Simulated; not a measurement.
**Collinear magnetic orders of NiPt**

Does NiPt prefer parallel or opposed moments?

Main program and level: unnamed code; LDA; plane-wave spin-polarised DFT, collinear, default PAW files, self-consistent single point.

## 1. Starting point

Symmetry: P4/mmm, No. 123, tetragonal system. The conventional cell has a = 2.710 Å, b = 2.710 Å, c = 3.578 Å, α = 90.00°, β = 90.00°, γ = 90.00°. Nearest to Ni lie 8 Pt at 2.62 Å and 4 Ni at 2.71 Å. Nearest to Pt lie 8 Ni at 2.62 Å and 4 Pt at 2.71 Å. Farther neighbours are not listed.

## 2. Run 1 (ferro +)

The density is converged from the given moments; the state reached depends on that start.

All moments start parallel, the simplest order.

Input file input.yaml:

```yaml
crystal:
  lattice:
    - [2.7099397941, 0.0, 0.0]
    - [0.0, 2.7099397941, 0.0]
    - [0.0, 0.0, 3.57832]
  atoms:
    - { symbol: Ni, position: [0.5, 0.5, 0.5], spin: 1.0 }
    - { symbol: Pt, position: [0.0, 0.0, 0.0] }
magnetization:
  spin_polarized: true
kpoints:
  mp_grid: { grid: [14, 14, 10] }
hamiltonian:
  xc: lda
scf:
  occupations: { method: fermi_dirac, width: 0.1 }
  lower_state_search: "off"
checkpoint:
  write: ground.run
  compress: false
  write_wavefunctions: false
  write_every: 100000
```

Command:

```sh
$ dft run input.yaml --threads 2 --pin off --max-ram 5120MiB --backend cpu --events-out ev --progress --plain --runs-dir out
```

Numbers of over 12 decimals in the logs are rounded to 6 here.

The program printed:

```text
Engine: dft, aarch64-unknown-linux-gnu
Pseudopotentials: kind: paw
Pseudopotential: Ni, paw, valence charge 18, recommended cutoff 420 eV (normal), Ni.paw
Pseudopotential: Pt, paw, valence charge 18, recommended cutoff 420 eV (normal), Pt.paw
Functional definition: SPW92
  exchange = slater_x
  correlation = pw_c
Crystal: 2 atoms, lattice volume = 26.278 Å³
Basis set: ecut = 420 eV, 519 PW (Γ)
Bands: 23, of which v1, the nominal top of the filled ones, is band 18 counted from 1 (17 counted from 0)
Symmetry: 16 space group operations
Space group: P4/mmm (ITA 123), of the structure as read, at distance tolerance 3.0e-5 Å
Magnetic group: BNS 123.339 (UNI 999), of the structure as read, at distance tolerance 3.0e-5 Å
k-points: 216 of 1960
Non-local potential: Ni, projectors of the file, l = 0: 3, l = 1: 2, l = 2: 3, l = 3: 1
Non-local potential: Pt, projectors of the file, l = 0: 3, l = 1: 2, l = 2: 2, l = 3: 1
PAW form: soft (Blöchl's): semilocal exchange-correlation on the pseudo side does not see the compensation charge
PAW frozen core: Ni, regenerated for the run's functional, and the local potential with it (the file was generated under x = pbe(κ = 0.804, μ = 0.219515), c = pbe(β = 0.066725))
PAW frozen core: Pt, regenerated for the run's functional, and the local potential with it (the file was generated under x = pbe(κ = 0.804, μ = 0.219515), c = pbe(β = 0.066725))
PAW one-centre angular grid: Ni, 590 points (default); XC on 64 Gauss nodes
PAW one-centre angular grid: Pt, 590 points (default); XC on 64 Gauss nodes
Initial density: superposition of atomic densities (chi_scale 0.1, normalization cell)
Starting moments: Σ|m| = 1 μB on 1 of 2 sites
Initial wavefunctions: pseudopotential atomic-orbital guess
Functional: x = slater, c = lda
SCF iter   1: F=—  HF=-18021.492406 eV  |F-HF|=—  |Δ(HF+E_count)|=         —  Δρ=2.05e-1 (↑8.80e-2 ↓2.05e-1)  dr2=2.55e1  dr2_m=1.24e0  M=0.279 μB ∫|m|=0.304 μB  β_m=0.30  ethr=3.10e-3  ⟨swp⟩=4.9  Hψ=36835  notcnv=0
preconditioner: auto → none  [metal: Δε(μ)=0.001 eV  Ē_g=10.611 eV  σ=0.100 eV  W_gap=0.00  n_scr=6 (ndim 8)  ℏωp=32.4 eV  f_vac=0.000  D(μ)=2.98/eV (n_scr^D=36)  sad-step TF]
SCF iter   2: F=—  HF=-18019.220037 eV  |F-HF|=—  |Δ(HF+E_count)|=    2.27e0  Δρ=7.31e-2 (↑7.31e-2 ↓6.95e-2)  dr2=2.57e0  dr2_m=1.73e-2  M=0.784 μB ∫|m|=0.805 μB  β_m=0.30  ethr=3.10e-3  ⟨swp⟩=3.0  Hψ=25334  notcnv=0  defer=42
SCF iter   3: F=—  HF=-18018.572460 eV  |F-HF|=—  |Δ(HF+E_count)|=   6.48e-1  Δρ=4.16e-2 (↑1.16e-2 ↓4.16e-2)  dr2=5.61e-1  dr2_m=9.67e-2  M=0.624 μB ∫|m|=0.654 μB  β_m=0.30  ethr=3.10e-3  ⟨swp⟩=2.1  Hψ=22462  notcnv=0  defer=43
SCF iter   4: F=—  HF=-18018.518822 eV  |F-HF|=—  |Δ(HF+E_count)|=   5.36e-2  Δρ=1.23e-2 (↑1.23e-2 ↓9.30e-3)  dr2=2.43e-2  dr2_m=1.01e-2  M=0.714 μB ∫|m|=0.745 μB  β_m=1.00  ethr=1.56e-3  ⟨swp⟩=2.0  Hψ=12936  notcnv=0  defer=44
SCF iter   5: F=—  HF=-18018.523020 eV  |F-HF|=—  |Δ(HF+E_count)|=   4.20e-3  Δρ=5.46e-3 (↑2.17e-3 ↓5.46e-3)  dr2=1.02e-2  dr2_m=1.03e-3  M=0.707 μB ∫|m|=0.749 μB  β_m=0.30  ethr=6.74e-5  ⟨swp⟩=2.0  Hψ=21456  notcnv=0  defer=50
SCF iter   6: F=—  HF=-18018.524748 eV  |F-HF|=—  |Δ(HF+E_count)|=   1.73e-3  Δρ=4.20e-3 (↑2.62e-3 ↓4.20e-3)  dr2=1.07e-2  dr2_m=3.79e-4  M=0.730 μB ∫|m|=0.772 μB  β_m=1.00  ethr=2.83e-5  ⟨swp⟩=1.8  Hψ=10955  notcnv=0  defer=50
SCF iter   7: F=—  HF=-18018.524950 eV  |F-HF|=—  |Δ(HF+E_count)|=   2.02e-4  Δρ=1.44e-3 (↑1.22e-3 ↓1.44e-3)  dr2=2.14e-5  dr2_m=4.20e-4  M=0.721 μB ∫|m|=0.765 μB  β_m=0.30  ethr=2.83e-5  ⟨swp⟩=1.0  Hψ=9894  notcnv=0  defer=50
SCF iter   8: F=—  HF=-18018.525138 eV  |F-HF|=—  |Δ(HF+E_count)|=   1.88e-4  Δρ=1.38e-3 (↑1.25e-3 ↓1.38e-3)  dr2=8.12e-6  dr2_m=4.14e-4  M=0.718 μB ∫|m|=0.762 μB  β_m=0.30  ethr=5.94e-8  ⟨swp⟩=2.0  Hψ=15805  notcnv=0  defer=50
SCF iter   9: F=—  HF=-18018.525259 eV  |F-HF|=—  |Δ(HF+E_count)|=   1.21e-4  Δρ=1.39e-3 (↑1.21e-3 ↓1.39e-3)  dr2=7.05e-6  dr2_m=4.05e-4  M=0.715 μB ∫|m|=0.758 μB  β_m=0.30  ethr=2.26e-8  ⟨swp⟩=2.0  Hψ=17586  notcnv=0  defer=50
SCF iter  10: F=—  HF=-18018.525340 eV  |F-HF|=—  |Δ(HF+E_count)|=   8.12e-5  Δρ=1.40e-3 (↑1.16e-3 ↓1.40e-3)  dr2=1.60e-5  dr2_m=3.96e-4  M=0.711 μB ∫|m|=0.754 μB  β_m=0.30  ethr=1.96e-8  ⟨swp⟩=2.4  Hψ=16874  notcnv=0  defer=50
[...]
Mixer restart at iter 15: flushing history
spin-set hold released at iteration 15 (site moments' squared step at or under half its running peak, from the soft ceiling on): the magnetisation degrees of freedom join the quasi-Newton model from the next iteration; the mixer history was flushed
SCF iter  16: F=—  HF=-18018.525510 eV  |F-HF|=—  |Δ(HF+E_count)|=   1.66e-5  Δρ=9.87e-4 (↑9.87e-4 ↓6.92e-4)  dr2=2.37e-5  dr2_m=1.69e-4  M=0.694 μB ∫|m|=0.736 μB  β_m=0.65  ethr=4.67e-10  ⟨swp⟩=2.5  Hψ=19020  notcnv=0  defer=50
SCF iter  17: F=—  HF=-18018.525744 eV  |F-HF|=—  |Δ(HF+E_count)|=   2.33e-4  Δρ=3.12e-3 (↑6.36e-4 ↓3.12e-3)  dr2=2.70e-3  dr2_m=5.57e-4  M=0.681 μB ∫|m|=0.722 μB  β_m=0.08  ethr=4.67e-10  ⟨swp⟩=3.3  Hψ=26348  notcnv=0  defer=50  recentre
SCF iter  18: F=—  HF=-18018.525531 eV  |F-HF|=—  |Δ(HF+E_count)|=   2.12e-4  Δρ=8.80e-4 (↑8.80e-4 ↓6.78e-4)  dr2=1.02e-5  dr2_m=1.46e-4  M=0.689 μB ∫|m|=0.731 μB  β_m=0.11  ethr=4.67e-10  ⟨swp⟩=3.3  Hψ=26430  notcnv=0  defer=50
SCF iter  19: F=—  HF=-18018.525577 eV  |F-HF|=—  |Δ(HF+E_count)|=   4.59e-5  Δρ=6.49e-4 (↑6.49e-4 ↓5.35e-4)  dr2=9.17e-6  dr2_m=8.33e-5  M=0.677 μB ∫|m|=0.718 μB  β_m=0.27  ethr=4.67e-10  ⟨swp⟩=3.0  Hψ=21140  notcnv=0  defer=50
SCF iter  20: F=—  HF=-18018.525640 eV  |F-HF|=—  |Δ(HF+E_count)|=   6.33e-5  Δρ=2.14e-4 (↑2.14e-4 ↓2.12e-4)  dr2=5.08e-8  dr2_m=1.09e-5  M=0.641 μB ∫|m|=0.680 μB  β_m=0.64  ethr=2.78e-10  ⟨swp⟩=1.6  Hψ=37413  notcnv=0
SCF iter  21: F=—  HF=-18018.525655 eV  |F-HF|=—  |Δ(HF+E_count)|=   1.50e-5  Δρ=1.64e-4 (↑8.34e-5 ↓1.64e-4)  dr2=7.83e-6  dr2_m=2.15e-6  M=0.629 μB ∫|m|=0.667 μB  β_m=0.60  ethr=1.41e-10  ⟨swp⟩=4.0  Hψ=32621  notcnv=0
SCF iter  22: F=—  HF=-18018.525655 eV  |F-HF|=—  |Δ(HF+E_count)|=   3.74e-7  Δρ=6.52e-5 (↑6.52e-5 ↓4.16e-5)  dr2=8.40e-7  dr2_m=4.14e-7  M=0.626 μB ∫|m|=0.663 μB  β_m=0.63  ethr=1.41e-10  ⟨swp⟩=3.1  Hψ=23399  notcnv=0  defer=50
SCF iter  23: F=—  HF=-18018.525655 eV  |F-HF|=—  |Δ(HF+E_count)|=   1.58e-7  Δρ=2.44e-5 (↑2.44e-5 ↓2.27e-5)  dr2=1.76e-7  dr2_m=7.97e-8  M=0.624 μB ∫|m|=0.661 μB  β_m=0.82  ethr=1.41e-10  ⟨swp⟩=2.2  Hψ=18172  notcnv=0  defer=50
SCF iter  24: F=-18018.525655 eV  HF=-18018.525655 eV  |F-HF|=2.67e-8  |Δ(HF+E_count)|=   1.50e-7  Δρ=6.22e-6 (↑6.10e-6 ↓6.22e-6)  dr2=2.80e-8  dr2_m=1.18e-9  M=0.622 μB ∫|m|=0.659 μB  ethr=1.41e-10  ⟨swp⟩=3.0  Hψ=25288  notcnv=0
SCF 1 converged in 24 iterations: F = -18018.525655 eV  dr2 = 2.80e-8
  greatest PAW one-centre occupation: 1.002 electrons in one spin orbital (limit 2), on the Ni atom at site 0 (counted from 0), in its partial waves of l = 1
SCF converged after 24 iterations
Magnetization: 0.6220 μB (18.3110 up, 17.6890 down)
Absolute magnetization: 0.6592 μB (∫|ρ↑−ρ↓|, with the PAW one-centre terms)
Spin contamination: 0.0052 ħ² per cell (⟨S²⟩ above its minimum at these occupations)
Per-site moments (μB) at R_I (Å): [(0.445104, 1.081425), (0.191127, 1.081425)]
Free energy (F): -18018.525655 eV
Harris-Foulkes:  -18018.525655 eV  (|F-HF|=2.67e-8)
Internal energy: -18018.408593 eV  (E = F + TS)
E sigma→0 (E₀):  -18018.467124 eV
Entropy (-TS):   -0.117062 eV (-58.531 meV/atom)
Fermi energy:    20.453418 eV
--- Per-component energies (eV) ---
  E_band       = -417.716259
  E_kinetic    = 920.785907
  E_local      = -5029.673924  (includes V_loc(G=0)·N_el)
  E_nonlocal   = 847.346350
  E_hartree    = 2039.606583
  E_xc         = -344.828146
  E_vxc        = -412.032915  (∫ρ·V_xc dr)
  E_paw        = -10742.221171  (= ΣΔE_a)
  E_vpaw       = -823.364640  (= ΣTr[D̂ρ^β])
  E_aug_tail   = 0.000625  (compensation charges beyond the density's cutoff)
  E_ewald      = -5710.322807
  E_core_change = 0.897990  (= ΣΔE_core)
  E_smearing   = -0.117062  (= −TS)
  E_closure    = 0.000000  (closes the sum)
  Σ components = -18018.525655   (vs F -18018.525655, Δ=0.00e0)
```

It took 25 s on 2 threads of Arm Neoverse N1, shared host; peak memory 0.44 GiB.

The column dr2 measures how far the density is from self-consistency, as an energy; F and HF (Harris–Foulkes) agree once it is small.

Site moment by atom:

| atom | site moment (μB) |
| --- | --- |
| Ni1 | 0.445 |
| Pt2 | 0.191 |

The run ends ferromagnetic, with moments up to 0.445 μB.

## 3. Run 2 (antiferro q=(1/2,1/2,1/2) +−)

Wavevectors q are in fractions of the reciprocal vectors of the first cell as typed.

Opposed moments come next.

The cell is doubled to 4 atoms to hold this order.

input.yaml, the sections that differ from step 2:

```yaml
crystal:
  lattice:
    - [5.4198795882, 0.0, 0.0]
    - [2.7099397941, 2.7099397941, 0.0]
    - [2.7099397941, 0.0, 3.57832]
  atoms:
    - { symbol: Ni, position: [0.75, 0.5, 0.5], spin: 1.0 }
    - { symbol: Ni, position: [0.25, 0.5, 0.5], spin: -1.0 }
    - { symbol: Pt, position: [0.0, 0.0, 0.0] }
    - { symbol: Pt, position: [0.5, 0.0, 0.0] }
kpoints:
  mp_grid: { grid: [13, 13, 13] }
# magnetization, hamiltonian, scf, checkpoint: as in step 2
```

The program printed:

```text
[...]
Crystal: 4 atoms, lattice volume = 52.557 Å³
Basis set: ecut = 420 eV, 1039 PW (Γ)
Bands: 45, of which v1, the nominal top of the filled ones, is band 36 counted from 1 (35 counted from 0)
[... 1 set-up line left out ...]
[...]
k-points: 196 of 2197
[...]
Starting moments: Σ|m| = 2 μB on 2 of 4 sites
Starting magnetic order: antiferromagnet; a translation exchanges its spin sublattices: spin-degenerate at every k-point
[...]
SCF iter   1: F=—  HF=-36042.985168 eV  |F-HF|=—  |Δ(HF+E_count)|=         —  Δρ=1.59e-1 (↑1.59e-1 ↓1.59e-1)  dr2=5.12e1  dr2_m=2.56e0  M=0.000 μB ∫|m|=0.337 μB  β_m=0.30  ethr=3.10e-3  ⟨swp⟩=5.2  Hψ=28170  notcnv=0  defer=167
[...]
spin=Collinear: Kerker preconditioning applied to the charge; magnetization (m = ρ↑ − ρ↓) channel mixes plain (no charge-response kernel on spin).
SCF iter   2: F=—  HF=-36038.416575 eV  |F-HF|=—  |Δ(HF+E_count)|=    4.57e0  Δρ=7.11e-2 (↑7.11e-2 ↓7.11e-2)  dr2=4.90e0  dr2_m=1.16e-1  M=0.000 μB ∫|m|=1.092 μB  β_m=0.30  ethr=3.10e-3  ⟨swp⟩=3.0  Hψ=19940  notcnv=0  defer=344
[...]
SCF iter   8: F=—  HF=-36037.029966 eV  |F-HF|=—  |Δ(HF+E_count)|=   4.71e-3  Δρ=3.65e-3 (↑3.65e-3 ↓3.65e-3)  dr2=4.46e-4  dr2_m=6.27e-3  M=0.000 μB ∫|m|=0.709 μB  β_m=0.30  ethr=9.33e-7  ⟨swp⟩=2.0  Hψ=15514  notcnv=0  defer=354
[...]
spin-set hold released at iteration 8 (site moments contracting): the magnetisation degrees of freedom join the quasi-Newton model from the next iteration; the mixer history was flushed
SCF iter   9: F=—  HF=-36037.032786 eV  |F-HF|=—  |Δ(HF+E_count)|=   2.82e-3  Δρ=4.16e-3 (↑4.16e-3 ↓4.16e-3)  dr2=2.53e-4  dr2_m=8.24e-3  M=0.000 μB ∫|m|=0.678 μB  β_m=0.38  ethr=6.20e-7  ⟨swp⟩=2.0  Hψ=15437  notcnv=0  defer=354
[...]
SCF iter  20: F=-36037.046111 eV  HF=-36037.046111 eV  |F-HF|=9.31e-10  |Δ(HF+E_count)|=  1.46e-10  Δρ=7.61e-7 (↑7.61e-7 ↓7.61e-7)  dr2=9.25e-10  dr2_m=3.77e-12  M=0.000 μB ∫|m|=0.000 μB  ethr=5.03e-12  ⟨swp⟩=1.8  Hψ=18286  notcnv=0
WARN: the starting moments were not kept: the SCF closed with an absolute magnetisation of 5.5e-6 μB, where they sum to 2 μB in size (2 sites). That is at most 0.1 of that sum. Measured as dr2_m measures the in/out step, that magnetisation stands 3.6e-11 eV from none, at or under the dr2_threshold of 1.0e-7 eV: it is no larger than a step whose dr2_m would equal this threshold. The system may hold no moment; this SCF [...]
SCF 1 converged in 20 iterations: F = -36037.046111 eV  dr2 = 9.25e-10
[...]
SCF converged after 20 iterations
Magnetization: 0.0000 μB (36.0000 up, 36.0000 down)
Absolute magnetization: 0.0000 μB (∫|ρ↑−ρ↓|, with the PAW one-centre terms)
[...]
Per-site moments (μB) at R_I (Å): [(2.5365963757740726e-6, 1.081425), (-2.5365963757740726e-6, 1.081425), (-2.1890725675261643e-17, 1.081425), (2.1890725675261652e-17, 1.081425)]
Free energy (F): -36037.046111 eV
[...]
Internal energy: -36036.792882 eV  (E = F + TS)
E sigma→0 (E₀):  -36036.919496 eV
Entropy (-TS):   -0.253229 eV (-63.307 meV/atom)
Fermi energy:    20.438883 eV
[...]
```

Run time: 38 s. Hardware: 2 threads; peak memory 0.73 GiB; 76 s of CPU time.

The site moment vanishes on all atoms.

The run ends non-magnetic by the rule used here (no moment over 0.15 μB; the largest is 0.000), 1.30 meV an atom above the first run in free energy.

## 4. Order 3, typed as antiferro q=(0,0,1/2) +−

The density is converged from the given moments; the state reached depends on that start.

This order needs a doubled cell of 4 atoms.

This run holds the same structure in another cell (a 5.420 → 2.710 Å, b 3.832 → 2.710 Å, c 4.489 → 7.157 Å, α 64.7 → 90.0°, β 52.9 → 90.0°, γ 45.0 → 90.0°).

input.yaml, the sections that differ from step 3:

```yaml
crystal:
  lattice:
    - [2.7099397941, 0.0, 0.0]
    - [0.0, 2.7099397941, 0.0]
    - [0.0, 0.0, 7.15664]
  atoms:
    - { symbol: Ni, position: [0.5, 0.5, 0.25], spin: 1.0 }
    - { symbol: Ni, position: [0.5, 0.5, 0.75], spin: -1.0 }
    - { symbol: Pt, position: [0.0, 0.0, 0.0] }
    - { symbol: Pt, position: [0.0, 0.0, 0.5] }
kpoints:
  mp_grid: { grid: [14, 14, 5] }
# magnetization, hamiltonian, scf, checkpoint: as in step 3
```

The program printed:

```text
[...]
Crystal: 4 atoms, lattice volume = 52.557 Å³
Basis set: ecut = 420 eV, 1035 PW (Γ)
Bands: 45, of which v1, the nominal top of the filled ones, is band 36 counted from 1 (35 counted from 0)
[... 1 set-up line left out ...]
[...]
k-points: 108 of 980
[...]
Starting moments: Σ|m| = 2 μB on 2 of 4 sites
[...]
Absolute magnetization: 0.0000 μB (∫|ρ↑−ρ↓|, with the PAW one-centre terms)
[...]
Per-site moments (μB) at R_I (Å): [(1.3393689368697853e-5, 1.081425), (-1.3393689368697848e-5, 1.081425), (0, 1.081425), (0, 1.081425)]
Free energy (F): -36037.047689 eV
[...]
Internal energy: -36036.796917 eV  (E = F + TS)
E sigma→0 (E₀):  -36036.922303 eV
Entropy (-TS):   -0.250772 eV (-62.693 meV/atom)
Fermi energy:    20.441124 eV
[...]
[key lines of the parts left out:]
SCF converged after 20 iterations
Magnetization: 0.0000 μB (36.0000 up, 36.0000 down)
```

Run time: 22 s. Hardware: 2 threads; peak memory 0.54 GiB.

The site moment vanishes on all atoms.

The run ends non-magnetic by the rule used here (no moment over 0.15 μB; the largest is 0.000), 0.905 meV an atom above the first run in free energy.

## 5. Order 4, typed as antiferro q=(0,1/2,0) +−

This order needs a doubled cell of 4 atoms.

This run holds the same structure in another cell (b 2.710 → 5.420 Å, c 7.157 → 3.578 Å).

input.yaml, the sections that differ from step 4:

```yaml
crystal:
  lattice:
    - [2.7099397941, 0.0, 0.0]
    - [0.0, 5.4198795882, 0.0]
    - [0.0, 0.0, 3.57832]
  atoms:
    - { symbol: Ni, position: [0.5, 0.25, 0.5], spin: 1.0 }
    - { symbol: Ni, position: [0.5, 0.75, 0.5], spin: -1.0 }
    - { symbol: Pt, position: [0.0, 0.0, 0.0] }
    - { symbol: Pt, position: [0.0, 0.5, 0.0] }
kpoints:
  mp_grid: { grid: [14, 7, 10] }
# magnetization, hamiltonian, scf, checkpoint: as in step 4
```

The program printed:

```text
[...]
Crystal: 4 atoms, lattice volume = 52.557 Å³
Basis set: ecut = 420 eV, 1017 PW (Γ)
Bands: 45, of which v1, the nominal top of the filled ones, is band 36 counted from 1 (35 counted from 0)
Symmetry: 8 space group operations
[...]
k-points: 192 of 980
[...]
Starting moments: Σ|m| = 2 μB on 2 of 4 sites
[...]
Per-site moments (μB) at R_I (Å): [(-1.0836174840506358e-6, 1.081425), (1.0836174840506356e-6, 1.081425), (-1.8813459880538622e-16, 1.081425), (1.8813459496344167e-16, 1.081425)]
Free energy (F): -36037.047689 eV
[...]
Internal energy: -36036.796919 eV  (E = F + TS)
E sigma→0 (E₀):  -36036.922304 eV
Entropy (-TS):   -0.250770 eV (-62.693 meV/atom)
Fermi energy:    20.441110 eV
[...]
[key lines of the parts left out:]
SCF converged after 20 iterations
Magnetization: 0.0000 μB (36.0000 up, 36.0000 down)
```

Run time: 37 s. Hardware: 2 threads; peak memory 0.71 GiB; 74 s of CPU time.

The run ends non-magnetic by the rule used here (no moment over 0.15 μB; the largest is 0.000), 0.905 meV an atom above the first run in free energy.

## 6. Ranking

Lowest of the starts tried; no proof of the ground state; «order kept» is no where a typed moment turned over or fell under 0.15 μB. Ranking, by row:

```csv
typed order,final state,order kept,energy over the lowest (meV an atom),energy (meV a magnetic atom),largest moment (μB),net moment (μB a cell),atoms
ferro +,ferromagnetic,yes,0,0,0.445,0.622,2
"antiferro q=(0,1/2,0) +-",non-magnetic,no,0.905,1.811,0,0,4
"antiferro q=(0,0,1/2) +-",non-magnetic,no,0.905,1.811,0,0,4
"antiferro q=(1/2,1/2,1/2) +-",non-magnetic,no,1.3,2.6,0,0,4
```

## 7. Results

| Property | Result |
| --- | --- |
| lowest state found | ferromagnetic (typed ferro +) |
| largest site moment in that state | 0.445 μB |
| net moment a cell in that state | 0.62 μB |
| next state | non-magnetic, 1.81 meV a magnetic atom higher |

In words: Of the runs that finished, the ferromagnetic state from the start «ferro +» lies lowest, with moments up to 0.445 μB, 1.8 meV a magnetic atom below the next, a non-magnetic state. That difference is the free energy gained by forming the moments at this smearing; at zero width it is larger. 3 of 4 starts lost or turned typed moments, so their energies belong to the state reached, not the one typed. These are free energies at a smearing of 0.1 eV.

**Limits.** The k meshes of the cells are not all equivalent, which blurs small differences. Only free energies at a smearing of 0.1 eV are compared; with states at the Fermi level the differences shift at zero width. Only the starts of this study were tried; further patterns, canted and longer-period orders are not in the ranking. The cell is a computed entry of a database, at its computed volume; whether it is the phase that this substance takes at low temperature was not checked, so the results belong to this structure alone. The program's own search for lower states was off in the run that this rests on.

[Logs and program files are shortened in this print: banners, set-up blocks, solver, clock and traceback lines can be left out without a mark of their own.]

[Logs are printed without paths, hosts, clocks, repeated set-up lines and the standing remarks that a program may print on its own settings, such as how far it seeks lower states.]

[Hosts, paths, dates, database ids (printed as entryN), source tags and the programs' standing remarks are cut or masked in the printed files.]

[Where a cell is said to come from a database of computed structures, the database is the Materials Project.]
